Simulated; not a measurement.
# Collinear magnetic orders of EuCuO2

Wanted: the moments of EuCuO2 and the energy of each order that was tried.

Program: an electronic-structure code. Level of theory: PBEsol with U = 6 eV on Cu d and U = 6 eV on Eu f; plane-wave spin-polarised DFT, collinear, default PAW files, self-consistent single point. Results are calculated unless marked as measured.

### 1. The starting structure

The structure is trigonal, space group R-3m (No. 166). Conventional cell: a = 3.630 Å, b = 3.630 Å, c = 17.070 Å, α = 90.00°, β = 90.00°, γ = 120.00°. Nearest to Eu lie 6 O at 2.32 Å. Nearest to Cu lie 2 O at 1.84 Å. Nearest to O lie 1 Cu at 1.84 Å and 3 Eu at 2.32 Å. Farther neighbours and most contacts between anions are not listed.

### 2. Run 1 (ferro ++)

The density is converged from the given moments; the state reached depends on that start.

All moments start parallel, the simplest order.

input.yaml

```yaml
crystal:
  lattice:
    - [1.815, 1.0478907386, 5.69]
    - [-1.815, 1.0478907386, 5.69]
    - [0.0, -2.0957814772, 5.69]
  atoms:
    - { symbol: Eu, position: [0.5, 0.5, 0.5], spin: 7.0 }
    - { symbol: Cu, position: [0.0, 0.0, 0.0], spin: 1.0 }
    - { symbol: O, position: [0.108, 0.108, 0.108] }
    - { symbol: O, position: [0.892, 0.892, 0.892] }
magnetization:
  spin_polarized: true
kpoints:
  mp_grid: { grid: [8, 8, 8] }
hamiltonian:
  xc: pbesol
  hubbard:
    sites:
      - { species: Cu, l: d, u_eff: 6.0 }
      - { species: Eu, l: f, u_eff: 6.0 }
scf:
  occupations: { method: fermi_dirac, width: 0.02 }
checkpoint:
  write: ground.run
  compress: false
  write_wavefunctions: false
  write_every: 100000
```

Launch:

```sh
$ dft run input.yaml --threads 2 --pin off --max-ram 5120MiB --backend cpu --events-out ev --progress --plain --runs-dir out
```

Numbers of over 12 decimals in the logs are rounded to 6 here.

Output:

```text
basis.fft_grid_basis auto: the FFT boxes are laid along the combinations [[1, 0, -1], [0, 1, -1], [0, 0, 1]] of the cell's own vectors, 3.630, 3.630 and 6.064 Å long. The dense box has 25×25×45 points. Along the cell's own vectors, as sized, it would have 45×45×45, 3.24 times as many. Of the 12 symmetry operations that the crystal satisfies within crystal.symmetry.tolerance (time reversal apart; of a slab, those that [...]
Eu: projections on atomic orbitals take those of the free atom [Kr 4d10] 4f7 5s2 5p6 5d0 6s2, of charge +0.00 (hamiltonian.pseudopotentials.projection_atoms); the dataset's partial waves leave at most 1.0e-3 of an orbital's norm unspanned inside its sphere
Cu: projections on atomic orbitals take those of the free atom [Ne] 3s2 3p6 3d10 4s1, of charge +0.00 (hamiltonian.pseudopotentials.projection_atoms); the dataset's partial waves leave at most 2.0e-6 of an orbital's norm unspanned inside its sphere
O: projections on atomic orbitals take those of the free atom [He] 2s2 2p4, of charge +0.00 (hamiltonian.pseudopotentials.projection_atoms); the dataset's partial waves leave at most 1.9e-8 of an orbital's norm unspanned inside its sphere
Engine: dft, aarch64-unknown-linux-gnu
Pseudopotentials: kind: paw
Pseudopotential: Eu, paw, valence charge 17, recommended cutoff 420 eV (normal), Eu.paw
Pseudopotential: Cu, paw, valence charge 19, recommended cutoff 420 eV (normal), Cu.paw
Pseudopotential: O, paw, valence charge 6, recommended cutoff 420 eV (normal), O.paw
Functional definition: PBEsol
  exchange = pbesol_x
  correlation = pbesol_c
Crystal: 4 atoms, lattice volume = 64.932 Å³
Basis set: ecut = 420 eV, 1237 PW (Γ), FFT grids on a1−a3, a2−a3, a3
Bands: 34, of which v1, the nominal top of the filled ones, is band 24 counted from 1 (23 counted from 0)
Symmetry: 12 space group operations
Space group: R-3m (ITA 166), of the structure as read, at distance tolerance 4.0e-5 Å
Magnetic group: BNS 166.97 (UNI 1327), of the structure as read, at distance tolerance 4.0e-5 Å
k-points: 65 of 512
Non-local potential: Eu, projectors of the file, l = 0: 3, l = 1: 2, l = 2: 2, l = 3: 3
Non-local potential: Cu, projectors of the file, l = 0: 3, l = 1: 2, l = 2: 3, l = 3: 1
Non-local potential: O, projectors of the file, l = 0: 2, l = 1: 2, l = 2: 1
PAW form: soft (Blöchl's): semilocal exchange-correlation on the pseudo side does not see the compensation charge
PAW frozen core: Eu, regenerated for the run's functional, and the local potential with it (the file was generated under x = pbe(κ = 0.804, μ = 0.219515), c = pbe(β = 0.066725))
PAW frozen core: Cu, regenerated for the run's functional, and the local potential with it (the file was generated under x = pbe(κ = 0.804, μ = 0.219515), c = pbe(β = 0.066725))
PAW frozen core: O, regenerated for the run's functional, and the local potential with it (the file was generated under x = pbe(κ = 0.804, μ = 0.219515), c = pbe(β = 0.066725))
PAW one-centre angular grid: Eu, 590 points (default); XC on 64 Gauss nodes
PAW one-centre angular grid: Cu, 590 points (default); XC on 64 Gauss nodes
PAW one-centre angular grid: O, 110 points (default); XC on 64 Gauss nodes
Initial density: superposition of atomic densities (chi_scale 0.1, normalization cell, long waves kept (reshape's long-wave potential 0.77 eV rms))
Starting moments: Σ|m| = 8 μB on 2 of 4 sites
Initial wavefunctions: pseudopotential atomic-orbital guess
Functional: x = pbesol(κ = 0.804, μ = 0.123457), c = pbesol(β = 0.046)
SCF iter   1: F=—  HF=-16375.384017 eV  |F-HF|=—  |Δ(HF+E_count)|=         —  Δρ=2.29e-1 (↑1.47e-1 ↓2.29e-1)  dr2=1.41e1  dr2_m=1.92e1  M=6.000 μB ∫|m|=6.455 μB  β_m=0.30  ethr=3.10e-3  ⟨swp⟩=5.7  Hψ=16252  notcnv=0
preconditioner: auto → Kerker (q_TF=auto, 2.594 Å⁻¹)  [metal: Δε(μ)=0.006 eV  Ē_g=14.515 eV  σ=0.020 eV  W_gap=0.07  n_scr=22 (ndim 8)  ℏωp=28.4 eV  f_vac=0.010  D(μ)=9.15/eV (n_scr^D=134)]
spin=Collinear: Kerker preconditioning applied to the charge; magnetization (m = ρ↑ − ρ↓) channel mixes plain (no charge-response kernel on spin).
SCF iter   2: F=—  HF=-16374.582139 eV  |F-HF|=—  |Δ(HF+E_count)|=   8.02e-1  Δρ=1.52e-1 (↑1.40e-1 ↓1.52e-1)  dr2=3.46e0  dr2_m=1.23e1  M=6.000 μB ∫|m|=6.758 μB  β_m=0.30  ethr=3.10e-3  ⟨swp⟩=3.0  Hψ=10718  notcnv=0  defer=161
SCF iter   3: F=—  HF=-16374.972315 eV  |F-HF|=—  |Δ(HF+E_count)|=   3.90e-1  Δρ=1.03e-1 (↑9.47e-2 ↓1.03e-1)  dr2=1.73e0  dr2_m=5.67e0  M=6.000 μB ∫|m|=6.615 μB  β_m=0.30  ethr=3.10e-3  ⟨swp⟩=2.5  Hψ=7434  notcnv=0  defer=155
SCF iter   4: F=—  HF=-16375.293837 eV  |F-HF|=—  |Δ(HF+E_count)|=   3.22e-1  Δρ=7.60e-2 (↑7.60e-2 ↓6.99e-2)  dr2=5.00e-1  dr2_m=3.08e0  M=6.000 μB ∫|m|=6.649 μB  β_m=0.30  ethr=3.10e-3  ⟨swp⟩=2.4  Hψ=8187  notcnv=0  defer=156
SCF iter   5: F=—  HF=-16375.686825 eV  |F-HF|=—  |Δ(HF+E_count)|=   3.93e-1  Δρ=5.76e-2 (↑5.76e-2 ↓4.87e-2)  dr2=1.53e-1  dr2_m=1.65e0  M=6.000 μB ∫|m|=6.669 μB  β_m=0.30  ethr=1.04e-3  ⟨swp⟩=3.3  Hψ=9433  notcnv=0  defer=157
SCF iter   6: F=—  HF=-16375.825109 eV  |F-HF|=—  |Δ(HF+E_count)|=   1.38e-1  Δρ=3.52e-2 (↑3.14e-2 ↓3.52e-2)  dr2=1.11e-1  dr2_m=6.43e-1  M=6.000 μB ∫|m|=6.508 μB  β_m=0.30  ethr=3.20e-4  ⟨swp⟩=2.6  Hψ=6689  notcnv=0  defer=154
SCF iter   7: F=—  HF=-16375.905703 eV  |F-HF|=—  |Δ(HF+E_count)|=   8.06e-2  Δρ=2.77e-2 (↑2.34e-2 ↓2.77e-2)  dr2=5.81e-2  dr2_m=3.63e-1  M=6.000 μB ∫|m|=6.502 μB  β_m=0.30  ethr=2.32e-4  ⟨swp⟩=3.2  Hψ=9062  notcnv=0  defer=157
Mixer restart at iter 7: flushing history
spin-set hold released at iteration 7 (site moments contracting): the magnetisation degrees of freedom join the quasi-Newton model from the next iteration; the mixer history was flushed
SCF iter   8: F=—  HF=-16375.992188 eV  |F-HF|=—  |Δ(HF+E_count)|=   8.65e-2  Δρ=2.01e-2 (↑1.23e-2 ↓2.01e-2)  dr2=8.43e-2  dr2_m=1.38e-1  M=6.000 μB ∫|m|=6.416 μB  β_m=0.59  ethr=1.21e-4  ⟨swp⟩=2.5  Hψ=5794  notcnv=0  defer=158
SCF iter   9: F=—  HF=-16376.121174 eV  |F-HF|=—  |Δ(HF+E_count)|=   1.29e-1  Δρ=4.14e-3 (↑4.06e-3 ↓4.14e-3)  dr2=2.04e-2  dr2_m=7.25e-3  M=6.000 μB ∫|m|=6.312 μB  β_m=0.61  ethr=1.21e-4  ⟨swp⟩=3.3  Hψ=9339  notcnv=0  defer=162
[...]
SCF iter  23: F=-16376.120309 eV  HF=-16376.120309 eV  |F-HF|=9.13e-9  |Δ(HF+E_count)|=   2.70e-9  Δρ=2.24e-6 (↑2.24e-6 ↓1.90e-6)  dr2=8.66e-9  dr2_m=6.14e-11  M=6.000 μB ∫|m|=6.245 μB  ethr=3.35e-12  ⟨swp⟩=1.5  Hψ=12522  notcnv=0
SCF 1 converged in 23 iterations: F = -16376.120309 eV  dr2 = 8.66e-9
  greatest PAW one-centre occupation: 1.000 electrons in one spin orbital (limit 2), on the Eu atom at site 0 (counted from 0), in its partial waves of l = 0
Symmetry: 4 space group operations
k-points: 150 of 512
Initial density: read from a saved state, or passed on in memory by an earlier SCF of this step, an earlier step, the calling program or the single point that the run made first
Starting moments: Σ|m| = 8 μB on 2 of 4 sites; this step starts from the density that it was given
Initial wavefunctions: those read from a saved state, or passed on in memory by an earlier step or the calling program
iter 1 solved again at ethr=1.81e-11 eV; its pass at ethr=2.08e-6 eV (dr2=8.69e-9 eV) is discarded
SCF iter   1: F=—  HF=-16376.120309 eV  |F-HF|=—  |Δ(HF+E_count)|=         —  Δρ=2.24e-6 (↑2.24e-6 ↓1.91e-6)  dr2=8.72e-9  dr2_m=6.11e-11  M=6.000 μB ∫|m|=6.245 μB  ethr=1.81e-11  ⟨swp⟩=1.0  Hψ=52603  notcnv=0
preconditioner: auto → Resta (q_TF=auto, 2.594 Å⁻¹)  ε∞=5.9  [insulator: Δε(μ)=1.244 eV  Ē_g=12.849 eV  σ=0.020 eV  W_gap=1.00  n_scr=22 (ndim 8)  ℏωp=28.4 eV  f_vac=0.118  D(μ)=0.00/eV (n_scr^D=0)  ε∞_Penn≈5.9]
spin=Collinear: Resta preconditioning applied to the charge; magnetization (m = ρ↑ − ρ↓) channel mixes plain (no charge-response kernel on spin).
SCF iter   2: F=—  HF=-16376.120306 eV  |F-HF|=—  |Δ(HF+E_count)|=   3.13e-6  Δρ=4.65e-5 (↑4.65e-5 ↓3.01e-5)  dr2=2.66e-6  dr2_m=1.71e-7  M=6.000 μB ∫|m|=6.245 μB  ethr=2.08e-6  ⟨swp⟩=1.0  Hψ=33684  notcnv=0
SCF iter   3: F=—  HF=-16376.120309 eV  |F-HF|=—  |Δ(HF+E_count)|=   3.13e-6  Δρ=8.57e-6 (↑8.57e-6 ↓6.76e-6)  dr2=1.34e-7  dr2_m=1.97e-9  M=6.000 μB ∫|m|=6.245 μB  ethr=1.14e-8  ⟨swp⟩=1.3  Hψ=21688  notcnv=0
SCF iter   4: F=-16376.120309 eV  HF=-16376.120309 eV  |F-HF|=8.48e-10  |Δ(HF+E_count)|=  8.04e-10  Δρ=7.11e-7 (↑7.11e-7 ↓5.06e-7)  dr2=8.02e-10  dr2_m=2.18e-11  M=6.000 μB ∫|m|=6.245 μB  ethr=2.08e-10  ⟨swp⟩=1.0  Hψ=21600  notcnv=0
an SCF along what the orbitals of the run's state read of its open shells (or to have them read: on a GPU, or by another smearing), with 8 of the crystal's symmetry operations given up (150 k-points in place of 65), reached no lower state that the run goes on to. This is no proof of a minimum
Symmetry: 6 space group operations
k-points: 90 of 512
iter 1 solved again at ethr=1.81e-11 eV; its pass at ethr=2.08e-6 eV (dr2=8.69e-9 eV) is discarded
SCF iter   1: F=—  HF=-16376.120309 eV  |F-HF|=—  |Δ(HF+E_count)|=         —  Δρ=2.24e-6 (↑2.24e-6 ↓1.91e-6)  dr2=8.72e-9  dr2_m=6.11e-11  M=6.000 μB ∫|m|=6.245 μB  ethr=1.81e-11  ⟨swp⟩=1.0  Hψ=31507  notcnv=0
spin=Collinear: Resta preconditioning applied to the charge; magnetization (m = ρ↑ − ρ↓) channel mixes plain (no charge-response kernel on spin).
SCF iter   2: F=—  HF=-16376.120309 eV  |F-HF|=—  |Δ(HF+E_count)|=   1.75e-7  Δρ=1.00e-5 (↑1.00e-5 ↓8.18e-6)  dr2=1.35e-7  dr2_m=8.52e-9  M=6.000 μB ∫|m|=6.245 μB  ethr=2.08e-6  ⟨swp⟩=1.0  Hψ=20156  notcnv=0
SCF iter   3: F=-16376.120309 eV  HF=-16376.120309 eV  |F-HF|=2.74e-9  |Δ(HF+E_count)|=   1.73e-7  Δρ=1.08e-6 (↑1.08e-6 ↓9.77e-7)  dr2=2.59e-9  dr2_m=1.31e-11  M=6.000 μB ∫|m|=6.245 μB  ethr=2.08e-10  ⟨swp⟩=1.5  Hψ=13112  notcnv=0
an SCF along what the orbitals of the run's state read of its open shells (or to have them read: on a GPU, or by another smearing), with 6 of the crystal's symmetry operations given up (90 k-points in place of 65), reached no lower state that the run goes on to. This is no proof of a minimum
SCF converged after 23 iterations
an eigenvalue changed by more than its tolerance at an iteration that met the thresholds in force, so the SCF went on 2 times, its first undamped step at iteration 22: the last check found none over its tolerance
Magnetization: 6.0000 μB (27.0000 up, 21.0000 down)
Absolute magnetization: 6.2450 μB (∫|ρ↑−ρ↓|, with the PAW one-centre terms)
Spin contamination: 0.0352 ħ² per cell (⟨S²⟩ above its minimum at these occupations)
Per-site moments (μB) at R_I (Å): [(5.898493, 0.958136), (-0.010980, 0.760468), (-0.051456, 0.7604685), (-0.051456, 0.760468)]
Free energy (F): -16376.120309 eV
Harris-Foulkes:  -16376.120309 eV  (|F-HF|=9.13e-9)
Internal energy: -16376.120309 eV  (E = F + TS)
E sigma→0 (E₀):  -16376.120309 eV
Fermi energy:    9.126354 eV
--- Per-component energies (eV) ---
  E_band       = -551.614197
  E_kinetic    = 1020.925774
  E_local      = -7938.096681  (includes V_loc(G=0)·N_el)
  E_nonlocal   = 930.396425
  E_hartree    = 3362.574832
  E_xc         = -418.867688
  E_vxc        = -515.026426  (∫ρ·V_xc dr)
  E_hubbard    = 1.237559  (on-site DFT+U / exact-exchange correction)
  E_vhub       = -45.222120  (the Hubbard potential's part of the band-sum identity)
  E_paw        = -8204.029173  (= ΣΔE_a)
  E_vpaw       = -729.739357  (= ΣTr[D̂ρ^β])
  E_aug_tail   = 0.005067  (compensation charges beyond the density's cutoff)
  E_ewald      = -5131.130035
  E_core_change = 0.863609  (= ΣΔE_core)
  E_smearing   = -0.000000  (= −TS)
  E_closure    = -0.000000  (closes the sum)
  Σ components = -16376.120309   (vs F -16376.120309, Δ=0.00e0)
Occupation matrices written to <dir>
```

Wall time 1.8 min (2 threads of Arm Neoverse V2, shared host); peak memory 1.9 GiB.

Site moment by atom:

```tsv
atom	site moment (μB)
Eu1	5.90
Cu2	-0.01
O3	-0.05
O4	-0.05
```

The run ends ferromagnetic, with moments up to 5.90 μB; some typed moments fell under 0.15 μB.

### 3. Run 2 (antiferro q=(0,1/2,1/2) +−−+)

Wavevectors q are in fractions of the reciprocal vectors of the first cell as typed.

Opposed moments come next; the k mesh has the same density, so that energies compare.

To compare like with like, the orbital state of the lowest run so far is carried over.

This order needs a doubled cell of 8 atoms.

input.yaml

```yaml
crystal:
  lattice:
    - [1.815, 1.0478907386, 5.69]
    - [-3.63, 2.0957814772, 11.38]
    - [-1.815, -1.0478907386, 11.38]
  atoms:
    - { symbol: Eu, position: [0.5, 0.0, 0.5], spin: 7.0 }
    - { symbol: Eu, position: [0.5, 0.5, 0.5], spin: -7.0 }
    - { symbol: Cu, position: [0.0, 0.0, 0.0], spin: -1.0 }
    - { symbol: Cu, position: [0.0, 0.5, 0.0], spin: 1.0 }
    - { symbol: O, position: [0.108, 0.0, 0.108] }
    - { symbol: O, position: [0.108, 0.5, 0.108] }
    - { symbol: O, position: [0.892, 0.0, 0.892] }
    - { symbol: O, position: [0.892, 0.5, 0.892] }
magnetization:
  spin_polarized: true
kpoints:
  mp_grid: { grid: [8, 4, 8] }
hamiltonian:
  xc: pbesol
  hubbard:
    occupation_matrices:
      a0_more:
        matrix:
          - [0.5611, 0.0, 0.0, 0.0, 0.0, 0.0, 0.4463]
          - [0.0, 0.9958, 0.0, 0.0, -0.0001, 0.0, 0.0]
          - [0.0, 0.0, 0.9958, -0.0001, 0.0, 0.0, 0.0]
          - [0.0, 0.0, -0.0001, 0.9952, 0.0, 0.0, 0.0]
          - [0.0, -0.0001, 0.0, 0.0, 0.9952, 0.0, 0.0]
          - [0.0, 0.0, 0.0, 0.0, 0.0, 0.9956, 0.0]
          - [0.4463, 0.0, 0.0, 0.0, 0.0, 0.0, 0.5381]
      a0_less:
        matrix:
          - [0.0111, 0.0, 0.0, 0.0, 0.0, 0.0, -0.0119]
          - [0.0, 0.005, 0.0, 0.0, 0.0016, 0.0, 0.0]
          - [0.0, 0.0, 0.005, 0.0016, 0.0, 0.0, 0.0]
          - [0.0, 0.0, 0.0016, 0.0123, 0.0, 0.0, 0.0]
          - [0.0, 0.0016, 0.0, 0.0, 0.0123, 0.0, 0.0]
          - [0.0, 0.0, 0.0, 0.0, 0.0, 0.0086, 0.0]
          - [-0.0119, 0.0, 0.0, 0.0, 0.0, 0.0, 0.0176]
      a1_more:
        matrix:
          - [0.8925, 0.0, 0.0, 0.0, 0.0]
          - [0.0, 0.9969, 0.0, 0.0, -0.0012]
          - [0.0, 0.0, 0.9969, -0.0012, 0.0]
          - [0.0, 0.0, -0.0012, 0.9968, 0.0]
          - [0.0, -0.0012, 0.0, 0.0, 0.9968]
      a1_less:
        matrix:
          - [0.8891, 0.0, 0.0, 0.0, 0.0]
          - [0.0, 0.9943, 0.0, 0.0, -0.0015]
          - [0.0, 0.0, 0.9943, -0.0015, 0.0]
          - [0.0, 0.0, -0.0015, 0.9968, 0.0]
          - [0.0, -0.0015, 0.0, 0.0, 0.9968]
    sites:
      - { site: 0, l: f, u_eff: 6.0, starting_ns: [{ spin: up, occupation_matrix: a0_more }, { spin: down, occupation_matrix: a0_less }] }
      - { site: 1, l: f, u_eff: 6.0, starting_ns: [{ spin: up, occupation_matrix: a0_less }, { spin: down, occupation_matrix: a0_more }] }
      - { site: 2, l: d, u_eff: 6.0, starting_ns: [{ spin: up, occupation_matrix: a1_less }, { spin: down, occupation_matrix: a1_more }] }
      - { site: 3, l: d, u_eff: 6.0, starting_ns: [{ spin: up, occupation_matrix: a1_more }, { spin: down, occupation_matrix: a1_less }] }
scf:
  occupations: { method: fermi_dirac, width: 0.02 }
  lower_state_search: "off"
checkpoint:
  write: ground.run
  compress: false
  write_wavefunctions: false
  write_every: 100000
```

Output:

```text
[...]
Crystal: 8 atoms, lattice volume = 129.863 Å³
Basis set: ecut = 420 eV, 2503 PW (Γ)
Bands: 68, of which v1, the nominal top of the filled ones, is band 48 counted from 1 (47 counted from 0)
Symmetry: 4 space group operations
[...]
k-points: 86 of 256
[...]
Starting moments: Σ|m| = 16 μB on 4 of 8 sites
Starting magnetic order: antiferromagnet; a translation exchanges its spin sublattices: spin-degenerate at every k-point
[...]
SCF iter   1: F=—  HF=-32755.845848 eV  |F-HF|=—  |Δ(HF+E_count)|=         —  Δρ=1.91e-1 (↑1.91e-1 ↓1.91e-1)  dr2=2.93e1  dr2_m=3.76e1  M=0.000 μB ∫|m|=12.446 μB  β_m=0.30  ethr=3.10e-3  ⟨swp⟩=5.6  Hψ=20887  notcnv=0  defer=136
[...]
SCF iter  19: F=-32752.241234 eV  HF=-32752.241234 eV  |F-HF|=4.02e-9  |Δ(HF+E_count)|=   2.23e-8  Δρ=1.87e-6 (↑1.87e-6 ↓1.87e-6)  dr2=9.03e-9  dr2_m=8.32e-10  M=0.000 μB ∫|m|=12.357 μB  ethr=1.73e-11  ⟨swp⟩=1.5  Hψ=15731  notcnv=0
SCF 1 converged in 19 iterations: F = -32752.241234 eV  dr2 = 9.03e-9
[...]
SCF converged after 19 iterations
[...]
Magnetization: 0.0000 μB (48.0000 up, 48.0000 down)
Absolute magnetization: 12.3614 μB (∫|ρ↑−ρ↓|, with the PAW one-centre terms)
[...]
Per-site moments (μB) at R_I (Å): [(5.897768, 0.958136), (-5.897768, 0.958136), (0.00312232, 0.760468), (-0.00312232, 0.7604685), (0.017014, 0.7604685), (-0.017014, 0.7604685), (0.017014, 0.760468), (-0.017014, 0.7604685)]
Free energy (F): -32752.241234 eV
[...]
Internal energy: -32752.241234 eV  (E = F + TS)
E sigma→0 (E₀):  -32752.241234 eV
Fermi energy:    9.045203 eV
[...]
--- Specified on-site occupations, and those of the state reported ---
  electrons in the specified blocks: 31.7998 specified, 31.7975 found
  site 3 (l=d) ↓: largest change of an orbital's occupation 0.0027; electrons 4.8713 specified, 4.8770 found; spectral distance 0.0030
  site 2 (l=d) ↑: largest change of an orbital's occupation 0.0027; electrons 4.8713 specified, 4.8770 found; spectral distance 0.0030
[...]
site 1 (l=f) ↓: largest change of an orbital's occupation 0.0018; electrons 6.0768 specified, 6.0758 found; spectral distance 0.0012
  site 0 (l=f) ↑: largest change of an orbital's occupation 0.0018; electrons 6.0768 specified, 6.0758 found; spectral distance 0.0012
[...]
Occupation matrices written to <dir>
```

It took 48 s on 2 threads; peak memory 1.6 GiB; 89 s of CPU time.

Site moment by atom:

```tsv
atom	site moment (μB)
Eu1	5.90
Eu2	-5.90
Cu3	0.00
Cu4	0.00
O5	0.02
O6	-0.02
O7	0.02
O8	-0.02
```

The run ends antiferromagnetic, with moments up to 5.90 μB; some typed moments fell under 0.15 μB, 0.0770 meV an atom below the first run in free energy.

(Part 1 of 2 ends here.)

[Logs and program files are shortened in this print: banners, set-up blocks, solver, clock and traceback lines can be left out without a mark of their own.]

[Logs are printed without paths, hosts, clocks, repeated set-up lines and the standing remarks that a program may print on its own settings, such as how far it seeks lower states.]

[Hosts, paths, dates, database ids (printed as entryN), source tags and the programs' standing remarks are cut or masked in the printed files.]

[Where a cell is said to come from a database of computed structures, the database is the Materials Project.]
